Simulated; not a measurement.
# Bands, cutoff and cost in G0W0 for NaTaO3 (Pnma)

Wanted: a G0W0 gap for NaTaO3 (Pnma) that is converged in bands and cutoff, or an estimate of the limit.

Method: G0W0 on LDA, plane waves, PAW.

Most raw output is cut from this account.

## 1. Starting point

The structure is orthorhombic, space group Pnma (No. 62). The conventional cell has a = 5.521 Å, b = 7.789 Å, c = 5.477 Å, α = 90.00°, β = 90.00°, γ = 90.00°. Nearest to Na lie 9 O at 2.42 to 2.94 Å. Nearest to Ta lie 6 O at 1.98 Å. O has 2 Ta at 1.98 Å and 3 Na at 2.42 to 2.94 Å nearest. Nearest to O lie 2 Ta at 1.98 Å and 3 Na at 2.43 to 2.74 Å. Farther neighbours and most contacts between anions are not listed.

The cell and positions come from the Crystallography Open Database and are kept as given unless a step says otherwise. Spin-orbit coupling is left out unless a step names it. The default PAW set here is soft_2. Its files were made with PBE.

## 2. 161 empty bands, screening to 45 eV

Now the one-shot GW correction: screening in the RPA, then the self-energy of the levels asked for.

Contents of input.yaml:

```yaml
crystal:
  lattice:
    - [5.5212, 0.0, 0.0]
    - [0.0, 7.789, 0.0]
    - [0.0, 0.0, 5.4768]
  atoms:
    - { symbol: Na, position: [0.518, 0.25, 0.0023] }
    - { symbol: Na, position: [0.482, 0.75, 0.9977] }
    - { symbol: Na, position: [0.982, 0.75, 0.5023] }
    - { symbol: Na, position: [0.018, 0.25, 0.4977] }
    - { symbol: Ta, position: [0.0, 0.0, 0.0] }
    - { symbol: Ta, position: [0.0, 0.5, 0.0] }
    - { symbol: Ta, position: [0.5, 0.0, 0.5] }
    - { symbol: Ta, position: [0.5, 0.5, 0.5] }
    - { symbol: O, position: [0.9899, 0.25, 0.9384] }
    - { symbol: O, position: [0.0101, 0.75, 0.0616] }
    - { symbol: O, position: [0.5101, 0.75, 0.4384] }
    - { symbol: O, position: [0.4899, 0.25, 0.5616] }
    - { symbol: O, position: [0.2845, 0.031, 0.2143] }
    - { symbol: O, position: [0.7155, 0.531, 0.7857] }
    - { symbol: O, position: [0.2155, 0.969, 0.7143] }
    - { symbol: O, position: [0.7845, 0.469, 0.2857] }
    - { symbol: O, position: [0.7155, 0.969, 0.7857] }
    - { symbol: O, position: [0.2845, 0.469, 0.2143] }
    - { symbol: O, position: [0.7845, 0.031, 0.2857] }
    - { symbol: O, position: [0.2155, 0.531, 0.7143] }
kpoints:
  mp_grid: { grid: [2, 2, 2] }
hamiltonian:
  xc: lda
scf:
  occupations: { method: fixed }
gw:
  n_empty_bands: 161
  ecut_chi: 45
  qp_bands: [v4, c4]
  qp_kpoints: band_edges
  screening: { model: contour_deformation }
```

The run is started by

```sh
$ dft run input.yaml --threads 24 --pin off --max-ram 82944MiB --backend cuda --events-out ev --progress --plain --runs-dir out --devices 1 --max-vram 78GiB
```

The job ended after 3 s (1 × NVIDIA GB200 (shared by 2 runs) with 24 threads of Arm Neoverse V2, shared host; peak memory 1.3 GiB; 8.4 s of CPU time).

This step gave:

| Item | Value |
| --- | --- |
| bands summed | 241 |
| RPA ε∞ on this mesh (eigenvalues) | 5.702, 6.227, 6.516 |
| plane waves in the screening matrix | 155 |
| q-points in the mesh | 8 |
| G0W0 gap on the mesh | 4.147 eV |
| k of the valence top | 0, 0, 0 |
| k of the conduction bottom | 0, 0, 0 |
| starting gap on the mesh | 2.554 eV |
| Z at the valence top | 0.7403 |
| Z at the conduction bottom | 0.7955 |
| least direct G0W0 gap on the computed points | 4.147 eV |

The gap on the mesh goes from 2.55 eV to 4.15 eV, a correction of +1.59 eV. Between the two edge states, bare exchange in place of the xc potential would open the gap by 10.74 eV, and correlation takes back 9.15 eV.

## 3. 456 empty bands, screening to 90 eV

Bands and screening cutoff are moved together, since each hides the error of the other.

Edit input.yaml of step 2 so:

```diff
@@ -33,4 +33,4 @@
 gw:
-  n_empty_bands: 161
-  ecut_chi: 45
+  n_empty_bands: 456
+  ecut_chi: 90
   qp_bands: [v4, c4]
```

Run time: 5 s. Hardware: 1 × NVIDIA GB200 (shared by 2 runs) with 24 threads; peak memory 1.7 GiB.

This step gave:

* bands summed: 536
* RPA ε∞ on this mesh (eigenvalues): 5.661, 6.187, 6.473
* plane waves in the screening matrix: 477
* q-points in the mesh: 8
* G0W0 gap on the mesh: 3.935 eV
* k of the valence top: 0, 0, 0
* k of the conduction bottom: 0, 0, 0
* starting gap on the mesh: 2.554 eV
* Z at the valence top: 0.7306
* Z at the conduction bottom: 0.7906
* least direct G0W0 gap on the computed points: 3.935 eV

Against the run with 2×2×2 mesh, 161 empty bands, screening to 45 eV, the gap moves by −0.21 eV.

## 4. 982 empty bands, screening to 150 eV

Edit input.yaml of step 3 so:

```diff
@@ -33,4 +33,4 @@
 gw:
-  n_empty_bands: 456
-  ecut_chi: 90
+  n_empty_bands: 982
+  ecut_chi: 150.0
   qp_bands: [v4, c4]
```

Wall time 14 s (1 × NVIDIA GB200 (shared by 2 runs) with 24 threads); peak memory 3 GiB; 42 s of CPU time.

This step gave:

```
bands summed                                 : 1062
RPA ε∞ on this mesh (eigenvalues)            : 5.620, 6.143, 6.425
plane waves in the screening matrix          : 999
G0W0 gap on the mesh                         : 3.987 eV
k of the valence top                         : 0, 0, 0
k of the conduction bottom                   : 0, 0, 0
starting gap on the mesh                     : 2.554 eV
least direct G0W0 gap on the computed points : 3.987 eV
```

Against the run with 2×2×2 mesh, 456 empty bands, screening to 90 eV, the gap moves by +0.05 eV.

## 5. Changing the frequency model: 2×2×2 mesh, 456 empty bands, screening to 90 eV, plasmon pole

A plasmon pole stands in for the full frequency dependence of the screening; this run shows what that costs in accuracy. Bands and cutoff differ from the step before, so it is read against an earlier run that matches them.

Edit input.yaml of step 4 so:

```diff
@@ -33,6 +33,6 @@
 gw:
-  n_empty_bands: 982
-  ecut_chi: 150.0
+  n_empty_bands: 456
+  ecut_chi: 90
   qp_bands: [v4, c4]
   qp_kpoints: band_edges
-  screening: { model: contour_deformation }
+  screening: { model: godby_needs }
```

Elapsed: 5.3 s, on 1 × NVIDIA GB200 (shared by 2 runs) with 24 threads; peak memory 1.9 GiB; 32 s of CPU time.

Numbers from this step:

| Item | Value |
| --- | --- |
| bands summed | 536 |
| plasmon-pole fit frequency | 30.61 eV |
| RPA ε∞ on this mesh (eigenvalues) | 5.661, 6.187, 6.473 |
| plane waves in the screening matrix | 477 |
| G0W0 gap on the mesh | 3.965 eV |
| k of the valence top | 0, 0, 0 |
| k of the conduction bottom | 0, 0, 0 |
| starting gap on the mesh | 2.554 eV |
| least direct G0W0 gap on the computed points | 3.965 eV |

Against the run with 2×2×2 mesh, 456 empty bands, screening to 90 eV, the gap moves by +0.03 eV.

## 6. Changing the files: 2×2×2 mesh, 456 empty bands, screening to 90 eV, hard PAW files

Other atomic data (hard PAW) test the pseudisation: the cutoff goes from 420 to 930 eV and the valence electrons from 160 to 216, which opens shells that were frozen.

Edit input.yaml of step 5 so:

```diff
@@ -30,2 +30,3 @@
   xc: lda
+  pseudopotentials: { kind: paw, source: dft }
 scf:
@@ -37,2 +38,2 @@
   qp_kpoints: band_edges
-  screening: { model: godby_needs }
+  screening: { model: contour_deformation }
```

Elapsed: 12 s, on 1 × NVIDIA GB200 (shared by 2 runs) with 24 threads; peak memory 3.3 GiB.

Numbers from this step:

| Item | Value |
| --- | --- |
| bands summed | 564 |
| RPA ε∞ on this mesh (eigenvalues) | 5.693, 6.220, 6.507 |
| plane waves in the screening matrix | 477 |
| G0W0 gap on the mesh | 3.954 eV |
| k of the valence top | 0, 0, 0 |
| k of the conduction bottom | 0, 0, 0 |
| starting gap on the mesh | 2.561 eV |
| least direct G0W0 gap on the computed points | 3.954 eV |

Against the run with 2×2×2 mesh, 456 empty bands, screening to 90 eV, the gap moves by +0.019 eV.

## 7. Side by side

Times are wall times on 1 × NVIDIA GB200 (shared by 2 runs) with 24 threads of Arm Neoverse V2, shared host, good to a factor of about two.

```csv
mesh,files,frequency,bands summed,cutoff (eV),start (eV),G0W0 (eV),time,host memory (GiB)
2×2×2,default PAW,contour deformation,241,45,2.554,4.147,3 s,1.3
2×2×2,default PAW,contour deformation,536,90,2.554,3.935,5 s,1.7
2×2×2,default PAW,contour deformation,1062,150,2.554,3.987,14 s,3.0
2×2×2,default PAW,plasmon pole,536,90,2.554,3.965,5.3 s,1.9
2×2×2,hard PAW,contour deformation,564,90,2.561,3.954,12 s,3.3
```

How the two edges are built up, in eV (the quasiparticle level is the starting level plus Σx plus Σc less Vxc):

```csv
run,edge,start,Σx,Σc,Vxc,Z,QP
241 bands,valence top,7.53,-25.84,4.96,-20.88,0.74,7.52
241 bands,conduction bottom,10.08,-13.02,-4.20,-18.80,0.80,11.67
536 bands,valence top,7.53,-25.84,4.78,-20.88,0.73,7.35
536 bands,conduction bottom,10.08,-13.02,-4.58,-18.80,0.79,11.28
1062 bands,valence top,7.53,-25.84,4.54,-20.88,0.73,7.10
1062 bands,conduction bottom,10.08,-13.02,-4.77,-18.80,0.79,11.09
```

## 8. Summary of results

- 241 bands, 45 eV: 4.147 eV
- 536 bands, 90 eV: 3.935 eV
- 1062 bands, 150 eV: 3.987 eV
- mesh and start: 2×2×2, LDA

From 241 to 1062 bands the gap moves by −0.16 eV while the time grows 4.6-fold. Σc changes by −0.42 eV at the valence top and −0.58 eV at the conduction bottom, so the levels themselves move more than the gap between them. The gap turns back along the series, so no limit is drawn from it. The plasmon-pole model gives +0.03 eV against contour deformation, 2 % of the correction, and saved no time in this program. Hard PAW files move the gap by +0.02 eV at equal bands and cutoff, +0.01 eV of it in the start. The 2×2×2 mesh is coarse for this cell (its supercell is 11 Å along the shortest edge). The RPA ε∞ on it, from the LDA start, is 5.62, 6.14 and 6.42; such meshes misread the long-range screening, most where the gap is narrow. The many-body steps are scalar-relativistic: spin-orbit coupling is not in them.

[Paths, hosts, dates, memory and timing lines, banners, echoed tables and standing remarks are left out of the program output.]

[Logs are printed without paths, hosts, clocks, repeated set-up lines and the standing remarks that a program may print on its own settings, such as how far it seeks lower states.]

[Runs of the session that timed out or met a known fault of the program may be left out.]

[Cells called generated may have been cut or substituted from an entry of the Crystallography Open Database or the Materials Project.]

[Hosts, paths, dates, database ids (printed as entryN), source tags and the programs' standing remarks are cut or masked in the printed files.]
